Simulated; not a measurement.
## V_F (site 2) in SrMgF4 (Cmc2_1), charge 0

Aim: the structure, spin and electronic states of V_F (site 2) in SrMgF4 (Cmc2_1) with charge 0. The model is a cell of 24 host atoms with 1 F taken out.

Calculated with an electronic-structure code; plane-wave PAW DFT, PBEsol; relaxation and single points of a defect supercell.

**1. The starting structure**

The cell holds 23 atoms: 4 Sr, 4 Mg and 15 F. Cell: a = 7.859 Å, b = 5.605 Å, c = 7.503 Å, α = 90.0°, β = 105.2°, γ = 90.0°. It derives from SrMgF4 (space group Cmc2_1). Nearest the centre at fractional (0.419, 0.192, 0.677): Mg4 at 1.96 Å, Sr2 at 2.48 Å, Sr13 at 2.48 Å, F9 at 2.75 Å, F6 at 2.78 Å, F8 at 2.79 Å, F20 at 2.79 Å, F11 at 2.85 Å.

Coordinates:

```xyz
23
Lattice="7.8591 0.0000 0.0000 0.0000 0.0000 -5.6054 -1.9648 7.2410 0.0000" Properties=species:S:1:pos:R:3 pbc="T T T"
Sr    1.9648    2.3139   -5.3852
Sr    0.0000    4.9270   -2.5825
Mg    0.0000    1.2163   -2.2706
Mg    1.9648    6.0247   -5.0733
F     0.0000    2.3372   -3.8780
F     1.9648    6.7305   -3.1747
F     0.0000    0.5104   -0.3720
F     0.0000    2.9273   -1.1927
F     1.9648    4.3137   -3.9954
F     1.9648    1.2430   -2.1316
F     0.0000    5.9980   -4.9343
Sr    5.8943    2.3139   -5.3852
Sr    3.9295    4.9270   -2.5825
Mg    3.9295    1.2163   -2.2706
Mg    5.8943    6.0247   -5.0733
F     3.9295    2.3372   -3.8780
F     5.8943    4.9038   -1.0753
F     5.8943    6.7305   -3.1747
F     3.9295    0.5104   -0.3720
F     3.9295    2.9273   -1.1927
F     5.8943    4.3137   -3.9954
F     5.8943    1.2430   -2.1316
F     3.9295    5.9980   -4.9343
```

Known beforehand: the electronic dielectric constant, (2.24, 2.16, 2.21), and the static one, (7.57, 17.43, 8.17), from a response run on this crystal (DFPT, PBEsol) at that run's own cell.

The cell's shortest repeat is 5.6 Å.

The total moment is held at 1 μB.

**2. Relaxation, PBEsol**

Each atom starts 0.08 Å or so off its site in a random direction. Forces are taken at the zone centre alone. The electron count is odd, so at least one spin is unpaired; this run locks the moment at 1 μB.

Contents of q0_M1.relax_smeared/input.yaml:

```yaml
crystal:
  lattice:
    - [3.92954106, 0.0, 0.0]
    - [0.0, 0.0, -5.60544369]
    - [-1.96477053, 7.24098905, 0.0]
  atoms:
    - { symbol: Sr, position: [0.6597808, 0.96071774, 0.3195616] }
    - { symbol: Sr, position: [0.3402192, 0.46071774, 0.6804384] }
    - { symbol: Mg, position: [0.08398642, 0.40507469, 0.16797285] }
    - { symbol: Mg, position: [0.91601358, 0.90507469, 0.83202715] }
    - { symbol: F, position: [0.16138358, 0.69183179, 0.32276715] }
    - { symbol: F, position: [0.83861642, 0.19183179, 0.67723285] }
    - { symbol: F, position: [0.9647531, 0.56635688, 0.9295062] }
    - { symbol: F, position: [0.0352469, 0.06635688, 0.0704938] }
    - { symbol: F, position: [0.20213453, 0.21277222, 0.40426906] }
    - { symbol: F, position: [0.79786547, 0.71277222, 0.59573094] }
    - { symbol: F, position: [0.58582825, 0.38026568, 0.1716565] }
    - { symbol: F, position: [0.41417175, 0.88026568, 0.8283435] }
  supercell: [2, 1, 1]
  defects: [{ vacancy: 5 }]
basis:
  ecutwfc: 420
  xc_grid: 2
hamiltonian:
  xc: pbesol
kpoints:
  mp_grid: { grid: [1, 1, 1] }
magnetization:
  spin_polarized: true
  initial_magnetization: 1
  spin_locking: { lock_magnetization: hard }
scf:
  occupations: { method: fermi_dirac, width: 0.01 }
  max_iter: 80
output:
  forces: true
  charged_corrections: { epsilon: [2.24, 2.16, 2.21], static_epsilon: [7.57, 17.43, 8.17] }
relax:
  f_tol: 0.01
  max_steps: 80
  random_displacement: { amplitude: 0.08, seed: 7 }
checkpoint:
  write: "../q0_M1.relax_smeared.run"
  compress: false
  write_wavefunctions: true
  write_every: 100000
```

Command:

```bash
dft run input.yaml --threads 4 --pin off --max-ram 7536MiB --backend cpu --events-out ev --progress --plain --runs-dir out
```

Numbers of over 12 decimals in the logs are rounded to 6 here.

Log:

```text
[... repeated set-up lines and file paths are left out, and long positions are rounded to six places ...]
Engine: dft, x86_64-unknown-linux-gnu
Pseudopotentials: kind: paw
Pseudopotential: Sr, paw, valence charge 10, recommended cutoff 420 eV (normal), Sr.paw
Pseudopotential: Mg, paw, valence charge 10, recommended cutoff 420 eV (normal), Mg.paw
Pseudopotential: F, paw, valence charge 7, recommended cutoff 420 eV (normal), F.paw
Functional definition: PBEsol
  exchange = pbesol_x
  correlation = pbesol_c
Crystal: 23 atoms, lattice volume = 318.992 Å³
Basis set: ecut = 420 eV, 6245 PW (Γ), exchange–correlation on 108×80×108 points (8 copies of the dense FFT grid, shifted against one another)
Bands: 116, of which v1, the nominal top of the filled ones, is band 93 counted from 1 (92 counted from 0)
Symmetry: 1 space group operations
k-points: 1
Non-local potential: Sr, projectors of the file, l = 0: 3, l = 1: 2, l = 2: 2
Non-local potential: Mg, projectors of the file, l = 0: 3, l = 1: 2, l = 2: 1
Non-local potential: F, projectors of the file, l = 0: 2, l = 1: 2, l = 2: 1
PAW form: soft (Blöchl's): semilocal exchange-correlation on the pseudo side does not see the compensation charge
PAW frozen core: Sr, regenerated for the run's functional, and the local potential with it (the file was generated under x = pbe(κ = 0.804, μ = 0.219515), c = pbe(β = 0.066725))
PAW frozen core: Mg, regenerated for the run's functional, and the local potential with it (the file was generated under x = pbe(κ = 0.804, μ = 0.219515), c = pbe(β = 0.066725))
PAW frozen core: F, regenerated for the run's functional, and the local potential with it (the file was generated under x = pbe(κ = 0.804, μ = 0.219515), c = pbe(β = 0.066725))
PAW one-centre angular grid: Sr, 110 points (default); XC on 64 Gauss nodes
PAW one-centre angular grid: Mg, 110 points (default); XC on 64 Gauss nodes
PAW one-centre angular grid: F, 110 points (default); XC on 64 Gauss nodes
Initial density: superposition of atomic densities (chi_scale 0.1, normalization cell, long waves kept (reshape's long-wave potential 0.32 eV rms))
Starting moments: Σ|m| = 1 μB on 23 of 23 sites
Initial wavefunctions: pseudopotential atomic-orbital guess
Functional: x = pbesol(κ = 0.804, μ = 0.123457), c = pbesol(β = 0.046)
SCF iter   1: F=—  HF=-33680.679068 eV  |F-HF|=—  |Δ(HF+E_count)|=         —  Δρ=6.82e-2 (↑6.82e-2 ↓6.70e-2)  dr2=5.28e1  dr2_m=8.40e-2  M=1.000 μB ∫|m|=1.025 μB  β_m=0.30  ethr=3.10e-3  ⟨swp⟩=8.0  Hψ=1254  notcnv=0
preconditioner: auto → Resta (q_TF=auto, 2.491 Å⁻¹)  ε∞=3.9  [insulator: Δε(μ)=1.363 eV  Ē_g=14.671 eV  σ=0.010 eV  W_gap=1.00  n_scr=86 (ndim 8)  ℏωp=25.0 eV  f_vac=0.000  D(μ)=0.00/eV (n_scr^D=0)  ε∞_Penn≈3.9]
spin=Collinear: Resta preconditioning applied to the charge; magnetization (m = ρ↑ − ρ↓) channel mixes plain (no charge-response kernel on spin).
SCF iter   2: F=—  HF=-33668.669711 eV  |F-HF|=—  |Δ(HF+E_count)|=    1.20e1  Δρ=2.88e-2 (↑2.84e-2 ↓2.88e-2)  dr2=1.36e1  dr2_m=5.00e-2  M=1.000 μB ∫|m|=1.021 μB  β_m=0.41  ethr=3.10e-3  ⟨swp⟩=3.0  Hψ=456  notcnv=0  defer=38
SCF iter   3: F=—  HF=-33664.773671 eV  |F-HF|=—  |Δ(HF+E_count)|=    3.90e0  Δρ=1.26e-2 (↑1.14e-2 ↓1.26e-2)  dr2=3.13e0  dr2_m=1.10e-2  M=1.000 μB ∫|m|=1.032 μB  β_m=0.63  ethr=3.10e-3  ⟨swp⟩=3.5  Hψ=430  notcnv=0  defer=38
SCF iter   4: F=—  HF=-33663.709104 eV  |F-HF|=—  |Δ(HF+E_count)|=    1.06e0  Δρ=4.30e-3 (↑3.95e-3 ↓4.30e-3)  dr2=1.77e-1  dr2_m=7.40e-4  M=1.000 μB ∫|m|=1.029 μB  β_m=0.75  ethr=1.69e-3  ⟨swp⟩=3.0  Hψ=401  notcnv=0  defer=38
SCF iter   5: F=—  HF=-33663.734837 eV  |F-HF|=—  |Δ(HF+E_count)|=   2.57e-2  Δρ=2.39e-3 (↑2.39e-3 ↓2.36e-3)  dr2=4.85e-2  dr2_m=8.38e-5  M=1.000 μB ∫|m|=1.029 μB  β_m=0.69  ethr=9.56e-5  ⟨swp⟩=4.0  Hψ=357  notcnv=0  defer=38
SCF iter   6: F=—  HF=-33663.731976 eV  |F-HF|=—  |Δ(HF+E_count)|=   2.86e-3  Δρ=5.56e-4 (↑5.56e-4 ↓5.55e-4)  dr2=3.71e-3  dr2_m=8.50e-6  M=1.000 μB ∫|m|=1.030 μB  β_m=0.75  ethr=2.62e-5  ⟨swp⟩=3.0  Hψ=355  notcnv=0  defer=38
SCF iter   7: F=—  HF=-33663.734686 eV  |F-HF|=—  |Δ(HF+E_count)|=   2.71e-3  Δρ=1.70e-4 (↑1.70e-4 ↓1.69e-4)  dr2=4.27e-4  dr2_m=4.42e-7  M=1.000 μB ∫|m|=1.030 μB  β_m=0.88  ethr=2.01e-6  ⟨swp⟩=2.5  Hψ=361  notcnv=0  defer=38
SCF iter   8: F=—  HF=-33663.735382 eV  |F-HF|=—  |Δ(HF+E_count)|=   6.96e-4  Δρ=8.49e-5 (↑8.40e-5 ↓8.49e-5)  dr2=6.22e-5  dr2_m=8.76e-8  M=1.000 μB ∫|m|=1.030 μB  β_m=0.82  ethr=2.31e-7  ⟨swp⟩=2.0  Hψ=400  notcnv=0  defer=38
SCF iter   9: F=—  HF=-33663.735395 eV  |F-HF|=—  |Δ(HF+E_count)|=   1.28e-5  Δρ=3.66e-5 (↑3.66e-5 ↓3.65e-5)  dr2=1.22e-5  dr2_m=4.21e-8  M=1.000 μB ∫|m|=1.030 μB  β_m=0.79  ethr=3.36e-8  ⟨swp⟩=2.0  Hψ=339  notcnv=0  defer=38
SCF iter  10: F=—  HF=-33663.735399 eV  |F-HF|=—  |Δ(HF+E_count)|=   3.73e-6  Δρ=9.01e-6 (↑9.01e-6 ↓8.82e-6)  dr2=1.09e-6  dr2_m=5.86e-9  M=1.000 μB ∫|m|=1.030 μB  β_m=0.87  ethr=1.35e-9  ⟨swp⟩=4.0  Hψ=763  notcnv=0
SCF iter  11: F=-33663.735400 eV  HF=-33663.735400 eV  |F-HF|=6.43e-9  |Δ(HF+E_count)|=   1.02e-6  Δρ=2.46e-6 (↑2.46e-6 ↓2.41e-6)  dr2=8.10e-8  dr2_m=1.26e-10  M=1.000 μB ∫|m|=1.030 μB  ethr=5.89e-10  ⟨swp⟩=3.0  Hψ=584  notcnv=0
SCF 1 converged in 11 iterations: F = -33663.735400 eV  dr2 = 8.10e-8
  greatest PAW one-centre occupation: 1.000 electrons in one spin orbital (limit 2), on the Mg atom at site 14 (counted from 0), in its partial waves of l = 0
relax step   1: F+E_penalty+E_count = -33663.73540006 eV  Δ(F+E_penalty+E_count) = +0.000e0 eV  max|allowed force component| = 1.561e0 eV/Å  Δτ_max = 0.0000 Å  (11 SCF iters, dr2 threshold 2.50e-6 eV, accepted)
[... the SCF cycles and remarks between the steps are left out from here to the last step ...]
relax step   2: F+E_penalty+E_count = -33664.17374911 eV  Δ(F+E_penalty+E_count) = -4.383e-1 eV  max|allowed force component| = 1.076e0 eV/Å  Δτ_max = 0.1979 Å  (6 SCF iters, dr2 threshold 1.00e-4 eV, accepted)
relax step   3: F+E_penalty+E_count = -33664.46348637 eV  Δ(F+E_penalty+E_count) = -2.897e-1 eV  max|allowed force component| = 4.551e-1 eV/Å  Δτ_max = 0.2000 Å  (6 SCF iters, dr2 threshold 7.24e-5 eV, accepted)
relax step   4: F+E_penalty+E_count = -33664.51274138 eV  Δ(F+E_penalty+E_count) = -4.926e-2 eV  max|allowed force component| = 1.074e-1 eV/Å  Δτ_max = 0.0865 Å  (6 SCF iters, dr2 threshold 3.70e-5 eV, accepted)
relax step   5: F+E_penalty+E_count = -33664.51768961 eV  Δ(F+E_penalty+E_count) = -4.948e-3 eV  max|allowed force component| = 2.805e-2 eV/Å  Δτ_max = 0.0536 Å  (7 SCF iters, dr2 threshold 7.20e-7 eV, accepted)
relax step   6: F+E_penalty+E_count = -33664.51909965 eV  Δ(F+E_penalty+E_count) = -1.410e-3 eV  max|allowed force component| = 1.154e-2 eV/Å  Δτ_max = 0.0259 Å  (7 SCF iters, accepted)
relax step   7: F+E_penalty+E_count = -33664.51950701 eV  Δ(F+E_penalty+E_count) = -4.074e-4 eV  max|allowed force component| = 4.376e-3 eV/Å  Δτ_max = 0.0140 Å  (7 SCF iters, accepted)
SCF iter   1: F=—  HF=-33664.520523 eV  |F-HF|=—  |Δ(HF+E_count)|=         —  Δρ=6.53e-4 (↑6.53e-4 ↓5.78e-4)  dr2=3.02e-3  dr2_m=1.83e-5  M=1.000 μB ∫|m|=1.038 μB  β_m=0.30  ethr=1.78e-5  ⟨swp⟩=7.0  Hψ=648  notcnv=0  defer=39
SCF iter   2: F=—  HF=-33664.520015 eV  |F-HF|=—  |Δ(HF+E_count)|=   5.08e-4  Δρ=4.39e-4 (↑4.39e-4 ↓3.88e-4)  dr2=1.42e-3  dr2_m=9.15e-6  M=1.000 μB ∫|m|=1.038 μB  β_m=0.61  ethr=1.63e-6  ⟨swp⟩=1.5  Hψ=269  notcnv=0  defer=39
SCF iter   3: F=—  HF=-33664.519603 eV  |F-HF|=—  |Δ(HF+E_count)|=   4.12e-4  Δρ=6.21e-5 (↑6.19e-5 ↓6.21e-5)  dr2=2.51e-5  dr2_m=1.26e-7  M=1.000 μB ∫|m|=1.038 μB  β_m=0.67  ethr=7.67e-7  ⟨swp⟩=2.0  Hψ=316  notcnv=0  defer=39
SCF iter   4: F=—  HF=-33664.519611 eV  |F-HF|=—  |Δ(HF+E_count)|=   7.83e-6  Δρ=2.67e-5 (↑2.64e-5 ↓2.67e-5)  dr2=5.86e-6  dr2_m=2.29e-8  M=1.000 μB ∫|m|=1.038 μB  β_m=0.74  ethr=1.36e-8  ⟨swp⟩=2.0  Hψ=346  notcnv=0  defer=39
SCF iter   5: F=—  HF=-33664.519611 eV  |F-HF|=—  |Δ(HF+E_count)|=   5.98e-7  Δρ=6.65e-6 (↑6.64e-6 ↓6.65e-6)  dr2=6.59e-7  dr2_m=1.08e-9  M=1.000 μB ∫|m|=1.038 μB  β_m=0.73  ethr=3.17e-9  ⟨swp⟩=2.0  Hψ=346  notcnv=0  defer=39
iter 6 did not close the SCF: its close was put off for a magnetic moment that had not settled (scf_convergence_deferred on its scf_iter line)
SCF iter   6: F=-33664.519611 eV  HF=-33664.519611 eV  |F-HF|=4.19e-8  |Δ(HF+E_count)|=   5.45e-8  Δρ=2.65e-6 (↑2.65e-6 ↓2.61e-6)  dr2=7.71e-8  dr2_m=5.59e-10  M=1.000 μB ∫|m|=1.038 μB  β_m=0.86  ethr=5.41e-11  ⟨swp⟩=4.5  Hψ=756  notcnv=0
SCF iter   7: F=-33664.519611 eV  HF=-33664.519611 eV  |F-HF|=1.34e-8  |Δ(HF+E_count)|=   6.41e-8  Δρ=1.67e-6 (↑1.67e-6 ↓1.65e-6)  dr2=2.03e-8  dr2_m=1.06e-11  M=1.000 μB ∫|m|=1.038 μB  ethr=4.17e-11  ⟨swp⟩=2.0  Hψ=727  notcnv=0
SCF 8 converged in 7 iterations: F = -33664.519611 eV  dr2 = 2.03e-8
relax step   8: F+E_penalty+E_count = -33664.51961115 eV  Δ(F+E_penalty+E_count) = -1.041e-4 eV  max|allowed force component| = 3.457e-3 eV/Å  Δτ_max = 0.0134 Å  (7 SCF iters, accepted)
NSCF: frozen V_eff on 1 k-points
the band table was solved once a step of the walk had ended and its energy, with any forces and stress, was formed, with the checks that follow a solve (1120 applications of the Hamiltonian). They found nothing against the state; [...]
SCF converged after 7 iterations
Stability checked in part: among states of this total moment the steps that led to this state did not find it unstable. No probe was made; neither looks for a lower state of another moment (fixed_total_moment; see scf.lower_state_search)
Magnetization: 1.0000 μB (93.0000 up, 92.0000 down)
Absolute magnetization: 1.0383 μB (∫|ρ↑−ρ↓|, with the PAW one-centre terms)
Spin contamination: 0.0009 ħ² per cell (⟨S²⟩ above its minimum at these occupations)
Per-site moments (μB) at R_I (Å): [(0.00735664, 1.010258), (0.017108, 0.995854), (0.00146907, 0.798908), [... 20 left out ...]
Free energy (F): -33664.519611 eV
Harris-Foulkes:  -33664.519611 eV  (|F-HF|=1.34e-8)
Internal energy: -33664.519611 eV  (E = F + TS)
E sigma→0 (E₀):  -33664.519611 eV
Fermi energy:    8.374681 (↑ 9.165125, ↓ 5.790128) eV
--- Per-component energies (eV) ---
  E_band       = -2176.904976
  E_kinetic    = 4399.589696
  E_local      = -18482.988612  (includes V_loc(G=0)·N_el)
  E_nonlocal   = 2304.006166
  E_hartree    = 6597.526432
  E_xc         = -1992.681159
  E_vxc        = -2331.730378  (∫ρ·V_xc dr)
  E_paw        = -14608.664361  (= ΣΔE_a)
  E_vpaw       = -1260.859849  (= ΣTr[D̂ρ^β])
  E_aug_tail   = 0.030510  (compensation charges beyond the density's cutoff)
  E_ewald      = -11882.747762
  E_core_change = 1.409478  (= ΣΔE_core)
  E_smearing   = -0.000000  (= −TS)
  E_closure    = -0.000000  (closes the sum)
  Σ components = -33664.519611   (vs F -33664.519611, Δ=0.00e0)
--- Forces (eV/Å), atoms counted from 1 ---
  atom   1  Sr    -0.00048280     0.00097972     0.00086014
  atom   2  Sr    -0.00107812    -0.00145754     0.00065528
  atom   3  Mg     0.00044764     0.00209284     0.00162027
  atom   4  Mg    -0.00080315    -0.00046360     0.00181583
  atom   5  F      0.00238651     0.00163887    -0.00120768
  atom   6  F      0.00038001     0.00030741     0.00085414
  atom   7  F     -0.00001795     0.00006429    -0.00033117
  atom   8  F      0.00225165    -0.00020805     0.00100173
  atom   9  F     -0.00132213    -0.00248263    -0.00094050
  atom  10  F      0.00025863    -0.00113539    -0.00272915
  atom  11  F     -0.00011428     0.00137571    -0.00001160
  atom  12  Sr    -0.00059925    -0.00016172    -0.00169591
  atom  13  Sr     0.00045847     0.00048222    -0.00155827
  atom  14  Mg    -0.00115657     0.00336973     0.00186850
  atom  15  Mg    -0.00045900    -0.00161641     0.00147921
  atom  16  F     -0.00185193    -0.00219249    -0.00112734
  atom  17  F      0.00063399     0.00106706     0.00090856
  atom  18  F     -0.00125677    -0.00119319     0.00193717
  atom  19  F      0.00115989    -0.00320353    -0.00005416
  atom  20  F     -0.00040989    -0.00040841     0.00054242
  atom  21  F      0.00033604     0.00345736    -0.00101395
  atom  22  F     -0.00054779    -0.00191810    -0.00090138
  atom  23  F      0.00179519     0.00160489    -0.00196614
  max |Σ_I F_I| component: 8.40e-6 eV/Å
--- Band table (eV) ---
  k-point 0 ↑: bands = ["-67.6343", "-67.4406", "-67.4137", "-67.3326", [... 108 left out ...] "14.3430", "14.3789", "14.6150", "14.6474"]
  k-point 0 ↓: bands = ["-67.6095", "-67.4386", "-67.4116", "-67.3309", [... 108 left out ...] "14.3929", "14.4926", "14.6757", "14.7652"]
--- Relaxed structure (8 steps of the walk, 8 accepted, 0 SCFs on fresh bases) ---
  F+E_penalty+E_count = -33664.51961115 eV   max|allowed force component| = 3.457e-3 eV/Å
  atoms:
    - { symbol: Sr, position: [0.325576, 0.955396, 0.303371] }
    - { symbol: Sr, position: [0.167730, 0.470309, 0.681666] }
    - { symbol: Mg, position: [0.040567, 0.407966, 0.162961] }
    - { symbol: Mg, position: [0.460572, 0.901746, 0.838730] }
    - { symbol: F, position: [0.076663, 0.696080, 0.310589] }
    - { symbol: F, position: [0.488444, 0.553961, 0.916276] }
    - { symbol: F, position: [0.012746, 0.068120, 0.076184] }
    - { symbol: F, position: [0.114458, 0.223266, 0.409039] }
    - { symbol: F, position: [0.393206, 0.727003, 0.593217] }
    - { symbol: F, position: [0.287588, 0.379292, 0.147398] }
    - { symbol: F, position: [0.213745, 0.871324, 0.854976] }
    - { symbol: Sr, position: [0.832656, 0.970345, 0.323474] }
    - { symbol: Sr, position: [0.673269, 0.478157, 0.667562] }
    - { symbol: Mg, position: [0.541353, 0.402830, 0.161448] }
    - { symbol: Mg, position: [0.958464, 0.911349, 0.836585] }
    - { symbol: F, position: [0.581338, 0.687041, 0.318590] }
    - { symbol: F, position: [0.922720, 0.195729, 0.679694] }
    - { symbol: F, position: [0.971314, 0.565892, 0.921394] }
    - { symbol: F, position: [0.527033, 0.057957, 0.079632] }
    - { symbol: F, position: [0.591294, 0.215520, 0.408063] }
    - { symbol: F, position: [0.904543, 0.725370, 0.593581] }
    - { symbol: F, position: [0.794339, 0.378755, 0.177466] }
    - { symbol: F, position: [0.706494, 0.885968, 0.826579] }
```

Elapsed: 8.3 s, on 4 threads of Intel Xeon 6975P-C (Granite Rapids), shared host; peak memory 0.59 GiB.

The steps of the relaxation:

```csv
step,energy less that of the first step (eV),largest force component (eV/Å)
1,0.0000,1.5611
2,-0.4383,1.0762
3,-0.7281,0.4551
4,-0.7773,0.1074
5,-0.7823,0.0281
6,-0.7837,0.0115
7,-0.7841,0.0044
8,-0.7842,0.0035
```

The atoms that moved most (Å, from the sites as typed, ahead of the random displacement, the mean shift of all atoms taken out):

| atom | dx | dy | dz | length |
| --- | --- | --- | --- | --- |
| F11 | -0.005 | 0.204 | 0.063 | 0.213 |
| F10 | 0.001 | -0.165 | 0.018 | 0.166 |
| F6 | 0.069 | -0.085 | 0.082 | 0.137 |
| Sr13 | 0.045 | -0.082 | -0.085 | 0.127 |
| Sr1 | -0.007 | -0.106 | 0.043 | 0.115 |
| F8 | 0.091 | 0.045 | -0.046 | 0.112 |
| F19 | 0.051 | 0.077 | 0.060 | 0.110 |
| F20 | -0.089 | 0.038 | -0.002 | 0.097 |

Final coordinates:

```xyz
23
Lattice="7.8591 0.0000 0.0000 0.0000 0.0000 -5.6054 -1.9648 7.2410 0.0000" Properties=species:S:1:pos:R:3 pbc="T T T"
Sr    1.9627    2.1967   -5.3554
Sr   -0.0211    4.9359   -2.6363
Mg   -0.0014    1.1800   -2.2868
Mg    1.9718    6.0732   -5.0547
F    -0.0077    2.2490   -3.9018
F     2.0384    6.6347   -3.1052
F    -0.0495    0.5517   -0.3818
F     0.0959    2.9618   -1.2515
F     1.9247    4.2955   -4.0752
F     1.9706    1.0673   -2.1261
F     0.0000    6.1909   -4.8842
Sr    5.9084    2.3423   -5.4392
Sr    3.9797    4.8338   -2.6803
Mg    3.9373    1.1690   -2.2580
Mg    5.8890    6.0577   -5.1085
F     3.9428    2.3069   -3.8512
F     5.9163    4.9217   -1.0972
F     5.8233    6.6718   -3.1721
F     3.9855    0.5766   -0.3249
F     3.8453    2.9548   -1.2081
F     5.9426    4.2981   -4.0660
F     5.8941    1.2850   -2.1231
F     3.9284    5.9852   -4.9662
```

The largest force component ends at 0.0035 eV/Å, within the tolerance of 0.01 eV/Å. The energy fell by 0.78 eV, counted from the randomly displaced start.

The atoms nearest to the centre after the run:

```csv
atom,distance (Å)
Mg4,2.003
Sr2,2.526
Sr13,2.577
F6,2.669
F9,2.676
F8,2.701
F20,2.712
F23,2.822
```

(Part 1 of 2 ends here.)

[Logs are printed without paths, hosts, clocks, repeated set-up lines and the standing remarks that a program may print on its own settings, such as how far it seeks lower states.]

[Hosts, paths, dates, database ids (printed as entryN), source tags and the programs' standing remarks are cut or masked in the printed files.]

[A defect's name tells the site on which it was built; relaxed atoms can leave that site.]

[For some hosts the program warned that the k-mesh of the response run may be too coarse for force constants and the static dielectric constant; such warnings are not shown here.]
